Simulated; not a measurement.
# Charge state 0 of Be_Al-H in AlN (P6_3mc), part 2 of 2

How does the lattice of AlN (P6_3mc) respond to Be_Al-H at charge 0, and which states lie at the filling edge? The model is a cell of 96 host atoms with 1 Be put on a site of the host and 1 H added.

Plane-wave PAW DFT, PBE; relaxation and single points of a defect supercell.

So far. Step 3 (Levels and charges at this geometry): Under PBE at the zone centre alone, the highest filled state is spread over 59 of 97 atoms, and the lowest empty one, 4.02 eV above it, is spread over 96 of 97 atoms.

### 4. A variation

A result that moves with a numerical setting isn't converged in it, so settings are changed against the first run's last step.

The input, q0.try0/input.yaml:

```yaml
crystal:
  lattice:
    - [9.39088498, 5.42182997, 0.0]
    - [-9.39088498, 5.42182997, 0.0]
    - [0.0, 0.0, 10.03558267]
  atoms:
    - { symbol: Al, position: [-0.00084384, 0.16561, 0.25066631] }
    - { symbol: Al, position: [0.16616903, 0.00037448, 0.24988831] }
    - { symbol: Al, position: [0.33347988, 0.3341085, 0.24949786] }
    - { symbol: Al, position: [-0.00210022, 0.33073145, 0.50011169] }
    - { symbol: Al, position: [0.16681364, 0.16692733, 0.5001738] }
    - { symbol: Al, position: [0.33408914, 0.0030916, 0.50011072] }
    - { symbol: "N", position: [-0.00117426, 0.33234376, 0.19082884] }
    - { symbol: "N", position: [0.16664293, 0.16716942, 0.19115146] }
    - { symbol: "N", position: [0.33339482, 0.00147427, 0.19083091] }
    - { symbol: "N", position: [-0.00155913, 0.163984, 0.44152168] }
    - { symbol: "N", position: [0.16735439, 0.00144117, 0.44064752] }
    - { symbol: "N", position: [0.33410047, 0.33448618, 0.44066] }
    - { symbol: Al, position: [0.00051628, 0.16633758, 0.75038485] }
    - { symbol: Al, position: [0.16792935, 0.00052616, 0.75085626] }
    - { symbol: Al, position: [0.33451035, 0.3333115, 0.7500741] }
    - { symbol: Al, position: [3.217e-05, 0.33304139, 1.00008064] }
    - { symbol: Al, position: [0.16706399, 0.16698266, 1.00040107] }
    - { symbol: Al, position: [0.33390415, 0.00078009, 1.00008173] }
    - { symbol: "N", position: [0.00074534, 0.33300563, 0.69099748] }
    - { symbol: "N", position: [0.16757171, 0.16698044, 0.69107851] }
    - { symbol: "N", position: [0.33465306, 0.00081648, 0.69099631] }
    - { symbol: "N", position: [0.00011212, 0.16633572, 0.9414606] }
    - { symbol: "N", position: [0.16692728, 0.00020881, 0.94162034] }
    - { symbol: "N", position: [0.33405757, 0.33313846, 0.94069791] }
    - { symbol: Al, position: [0.00011041, 0.66691112, 0.25051125] }
    - { symbol: Al, position: [0.16513962, 0.49916314, 0.24895357] }
    - { symbol: Al, position: [0.33288753, 0.83465374, 0.24895888] }
    - { symbol: Al, position: [0.00307534, 0.83445612, 0.50055545] }
    - { symbol: Al, position: [0.16688146, 0.66691044, 0.49976972] }
    - { symbol: Al, position: [0.32596631, 0.49523869, 0.5004992] }
    - { symbol: "N", position: [-0.00106196, 0.83310853, 0.19217901] }
    - { symbol: "N", position: [0.16672144, 0.66691111, 0.19068432] }
    - { symbol: "N", position: [0.33087181, 0.49873149, 0.18735041] }
    - { symbol: "N", position: [0.0013808, 0.66691289, 0.44125808] }
    - { symbol: "N", position: [0.16298318, 0.49806583, 0.44011768] }
    - { symbol: "N", position: [0.33183908, 0.83575057, 0.4401204] }
    - { symbol: Al, position: [0.00134372, 0.66691184, 0.75078935] }
    - { symbol: Al, position: [0.16741069, 0.50025934, 0.74968156] }
    - { symbol: Al, position: [0.33406544, 0.83356239, 0.74967825] }
    - { symbol: Al, position: [-1.964e-05, 0.83343034, 1.00103995] }
    - { symbol: Al, position: [0.16704266, 0.66691133, 0.99977489] }
    - { symbol: Al, position: [0.33333452, 0.49981662, 0.99706088] }
    - { symbol: "N", position: [0.00242149, 0.83390879, 0.69156542] }
    - { symbol: "N", position: [0.16791398, 0.66691155, 0.69048217] }
    - { symbol: "N", position: [0.3346486, 0.50030343, 0.69006167] }
    - { symbol: "N", position: [0.00043308, 0.66691109, 0.9416218] }
    - { symbol: "N", position: [0.16647684, 0.49999322, 0.94003493] }
    - { symbol: "N", position: [0.33339746, 0.83382857, 0.94003305] }
    - { symbol: Al, position: [0.50045746, 0.16821471, 0.25066617] }
    - { symbol: Al, position: [0.66628298, -0.00028786, 0.24950001] }
    - { symbol: Al, position: [0.83270169, 0.33344532, 0.24988839] }
    - { symbol: Al, position: [0.50398447, 0.33950848, 0.50118951] }
    - { symbol: Al, position: [0.66679562, 0.16689794, 0.50017509] }
    - { symbol: Al, position: [0.83139885, -0.00567443, 0.50119131] }
    - { symbol: "N", position: [0.50170554, 0.33591003, 0.1928946] }
    - { symbol: "N", position: [0.66638193, 0.16664851, 0.19115114] }
    - { symbol: "N", position: [0.83270554, -0.00209158, 0.19289851] }
    - { symbol: "N", position: [0.50136917, 0.16984541, 0.44152165] }
    - { symbol: "N", position: [0.66653142, -0.00066152, 0.44066543] }
    - { symbol: "N", position: [0.83281673, 0.33238295, 0.44064778] }
    - { symbol: Al, position: [0.50109033, 0.16748744, 0.75038477] }
    - { symbol: Al, position: [0.66811182, 0.0005112, 0.75007352] }
    - { symbol: Al, position: [0.83431316, 0.3332978, 0.75085659] }
    - { symbol: Al, position: [0.50138847, 0.3346463, 1.00117829] }
    - { symbol: Al, position: [0.66699084, 0.1668383, 1.00040017] }
    - { symbol: Al, position: [0.83365413, -0.00082392, 1.00117939] }
    - { symbol: "N", position: [0.50109304, 0.33389914, 0.69156736] }
    - { symbol: "N", position: [0.66750114, 0.16684135, 0.6910805] }
    - { symbol: "N", position: [0.83410656, -7.637e-05, 0.69156697] }
    - { symbol: "N", position: [0.50068657, 0.16748545, 0.94146039] }
    - { symbol: "N", position: [0.66782992, 0.00068189, 0.94069843] }
    - { symbol: "N", position: [0.83362639, 0.33361212, 0.94162007] }
    - { symbol: Al, position: [0.49594362, 0.66690871, 0.24121175] }
    - { symbol: Al, position: [0.66770589, 0.5039174, 0.25525812] }
    - { symbol: Al, position: [0.8307006, 0.82990201, 0.25526218] }
    - { symbol: Al, position: [0.49765317, 0.83857452, 0.50050206] }
    - { symbol: Be, position: [0.71961274, 0.66692156, 0.52321538] }
    - { symbol: Al, position: [0.83552512, 0.49937266, 0.50055402] }
    - { symbol: "N", position: [0.49905156, 0.8350858, 0.18735281] }
    - { symbol: "N", position: [0.66421963, 0.6669107, 0.19088298] }
    - { symbol: "N", position: [0.83273908, 0.50071298, 0.1921807] }
    - { symbol: "N", position: [0.47824, 0.66690188, 0.43122455] }
    - { symbol: "N", position: [0.67224783, 0.50881489, 0.44669375] }
    - { symbol: "N", position: [0.83036086, 0.82502203, 0.44670018] }
    - { symbol: Al, position: [0.50486457, 0.66691137, 0.745491] }
    - { symbol: Al, position: [0.66817295, 0.50029271, 0.74965674] }
    - { symbol: Al, position: [0.83479454, 0.83353189, 0.74965922] }
    - { symbol: Al, position: [0.50042827, 0.83400223, 0.99706161] }
    - { symbol: Al, position: [0.66740594, 0.66691075, 0.99993206] }
    - { symbol: Al, position: [0.8334595, 0.50039096, 1.00104145] }
    - { symbol: "N", position: [0.50126075, 0.83351932, 0.69006309] }
    - { symbol: "N", position: [0.67222575, 0.6669165, 0.68498429] }
    - { symbol: "N", position: [0.835424, 0.49991626, 0.69156357] }
    - { symbol: "N", position: [0.50124228, 0.66691018, 0.93797122] }
    - { symbol: "N", position: [0.66748676, 0.50056594, 0.94070397] }
    - { symbol: "N", position: [0.83383387, 0.83325791, 0.94070589] }
    - { symbol: H, position: [0.56839587, 0.66683401, 0.45945545] }
  host:
    repeats: [2, 2, 2]
    atoms:
      - { symbol: Al, position: [0.0, 0.33333333, 0.50021897] }
      - { symbol: Al, position: [0.33333333, 0.0, 0.50021897] }
      # ... 10 more atoms of the perfect host
basis:
  ecutwfc: "40.4 Ry"
  xc_grid: 2
hamiltonian:
  xc: pbe
kpoints:
  mp_grid: { grid: [1, 1, 1] }
scf:
  occupations: { method: fermi_dirac, width: 0.01 }
  eigensolver: { kind: davidson }
  max_iter: 80
output:
  forces: true
  eigenvalues: true
  charged_corrections:
    epsilon: [4.48, 4.48, 4.7]
    static_epsilon: [8.29, 8.29, 9.84]
    defect_position: [0.666667, 0.666667, 0.500109]
```

Run with:

```
$ dft run input.yaml --threads 4 --pin off --max-ram 9420MiB --backend cpu --events-out ev --progress --plain --runs-dir out
```

Elapsed: 22 s, on 4 threads of Arm Neoverse V1, shared host; peak memory 1.8 GiB.

The change under test: basis.ecutwfc = "40.4 Ry" (was 420) and scf.eigensolver.kind = "davidson". Keys that steer the run, such as step limits, occupations and the start, can differ too, as the input shows.

The energy moves by -0.232 eV against the sound run on this structure.

From the caveats of place-levels on the PBE run of this state at the zone centre alone, each cut to its opening words:

- charge 0: its only k-point is the zone centre, where a defect's energies can be off by tenths of an eV or more
- charge 0: its displacements don't fall off away from the defect: farther atoms stand 0.012 Å off the host's places

### 5. Outcome

| Quantity | Value |
| --- | --- |
| charge | 0 |
| total moment | none, the run has no spin polarisation |
| energy gained in the first finished relaxation of this state as set up | 8.57 eV, from the start as set up |
| largest displacement from the places given at the start | 0.62 Å |
| atoms nearest to the centre | Be 0.62, H 1.14, N 1.82, N 1.83, N 1.86, N 2.16 Å |
| highest filled state at the first k-point | spread over 59 of 97 atoms |
| lowest empty state at the first k-point | 4.02 eV above it, spread over 96 of 97 atoms |

In words: At charge 0 the cell relaxes by 8.57 eV from its start (a figure that depends in part on that start) in its first finished relaxation; after the last one (PBE) atoms stand up to 0.62 Å from the places given at the start; at the first k-point the highest filled state is spread over 59 of 97 atoms and the lowest empty one lies 4.02 eV above it. place-levels (PBE) holds charge 0 at 0 μB. The energy fell by 8.574 eV from the randomly displaced start; against the sites as typed, Be77 ends farthest off, by 0.62 Å, once the mean shift is taken out. Keep in mind: sampling at the zone centre alone can move energies of charged and open-shell states by tenths of an eV or more in cells of this size; PBE makes the gap too small and tends to spread out bound carriers.

[Logs are printed without paths, hosts, clocks, repeated set-up lines and the standing remarks that a program may print on its own settings, such as how far it seeks lower states.]

[Hosts, paths, dates, database ids (printed as entryN), source tags and the programs' standing remarks are cut or masked in the printed files.]

[A defect's name tells the site on which it was built; relaxed atoms can leave that site.]

[For some hosts the program warned that the k-mesh of the response run may be too coarse for force constants and the static dielectric constant; such warnings are not shown here.]
